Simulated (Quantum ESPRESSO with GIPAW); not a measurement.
# 17O shielding of Li2O under strain

GIPAW runs (PBEsol, plane-wave PAW from pslibrary 1.0.0 recipes, cutoffs 55 and 330 Ry, one 6×6×6 mesh for all shielding runs; Quantum ESPRESSO with GIPAW, a patched development version; no spin-orbit coupling, no macroscopic shape term) on Li2O, space group R-3m before straining. The cell below is strained in the basal plane, with the c axis held, and the atoms are relaxed in pw.x at each strain, zero included.

```
CELL_PARAMETERS angstrom
1.81200 1.04616 2.65667
-1.81200 1.04616 2.65667
0.00000 -2.09232 2.65667
ATOMIC_POSITIONS crystal
O 0.00000 0.00000 0.00000
Li 0.75319 0.75319 0.75319
Li 0.24681 0.24681 0.24681
```

The cell is an entry of the Crystallography Open Database; it need not be the form that is stable at ambient conditions.

The bonds are those of O (atom 1; bound to Li8). One row is withheld.

```
strain (%)  mean bond (Å)  σ_iso O (ppm)  σ_iso Li (ppm)  span O (ppm)
      -1.5         2.1218         179.42          78.798           8.0
    -1.125         2.1273              ?               ?             ?
     -0.75         2.1329         177.57          78.932           7.9
         0         2.1440         175.71          79.066           7.7
    +0.375         2.1496         174.75          79.133           7.5
     +0.75         2.1552         173.77          79.198           7.3
      +1.5         2.1663         171.78          79.321           6.8
```

**Task.** Fit σ_iso of O against strain, judge whether a straight line is enough, and predict the withheld row at -1.125 %.

1. With n = 6: Σx = 0.375, Σy = 1053.00, Σx² = 5.7656, Σxy = 51.221.

2. Slope b = (nΣxy − ΣxΣy)/(nΣx² − (Σx)²) = -2.54 ppm per %, intercept a = (Σy − bΣx)/n = 175.66 ppm.

3. Residuals (run less line), in the order of the table: -0.05, +0.01, +0.05, +0.04, +0.02, -0.07 ppm. They bend in one sense; the largest is 0.9 % of the range of σ, so a line serves for most purposes and a parabola takes up the rest: σ = 175.70 − 2.544 x − 0.047 x², with residuals of 0.02 ppm or less.

4. At -1.125 % (inside the fitted range) the line gives 178.52 ppm and the parabola 178.51 ppm.

5. The run gives:

```
strain (%)  mean bond (Å)  σ_iso O (ppm)  σ_iso Li (ppm)  span O (ppm)
    -1.125         2.1273         178.51          78.867           8.0
```

Prediction less run: the line misses by +0.01 ppm, the parabola hits it to the digits shown. By the parabola, a strain of +1 % changes σ of O by -2.59 ppm and one of −1 % by +2.50 ppm; the mean slope is -2.54 ppm per %, or 1.7 ppm for 0.01 Å of mean bond length. The shift moves the opposite way, scaled by the slope of a reference line. Over the table σ of Li goes from 78.80 to 79.32 ppm. Zero strain is the database's lattice with relaxed atoms, not this functional's rest cell, and neither cutoff nor mesh was tested for the slopes. The omitted shape term, common to all sites, changes with strain too. This build of gipaw.x prints that it is not audited and that its numbers are no references by themselves. The relaxations ran on cheaper settings and stop at small residual forces, which adds noise that small residuals can't be told from. 17O is quadrupolar, so a real line also moves with the field gradient, which is not computed here. pw.x warned of eigenvalues not converged in some cycles of these runs, which then met the threshold.

Wall times in the study that this comes from, which may hold more runs than are used here (PBEsol, Li2O, 3 atoms), all on 4 MPI ranks of Arm Neoverse V1, shared host:

| program | run | k-mesh | cutoff | runs | wall time |
| --- | --- | --- | --- | --- | --- |
| Quantum ESPRESSO's pw.x | SCF | 6×6×6 | 55 Ry | 8 | 5 to 12 s each |
| Quantum ESPRESSO's pw.x | relaxation of atoms | 5×5×5 | 50 Ry | 1 | 18 s |
| Quantum ESPRESSO's gipaw.x | NMR shieldings | 6×6×6 | 55 Ry | 7 | 33 to 44 s each |
| Quantum ESPRESSO's pw.x | relaxation of atoms | 6×6×6 | 50 Ry | 6 | 6.6 to 17 s each |

Each time is that of one step. Some steps read the files of earlier runs, which need not all be listed here.

[Banner, clock, file and message-heading lines were taken out of the pw.x and gipaw.x logs.]

[Logs are printed without paths, hosts, clocks, repeated set-up lines and the standing remarks that a program may print on its own settings, such as how far it seeks lower states.]

[Hosts, paths, dates, database ids (printed as entryN), source tags and the programs' standing remarks are cut or masked in the printed files.]

[This study's Quantum ESPRESSO runs used a patched development version (8.0dev).]
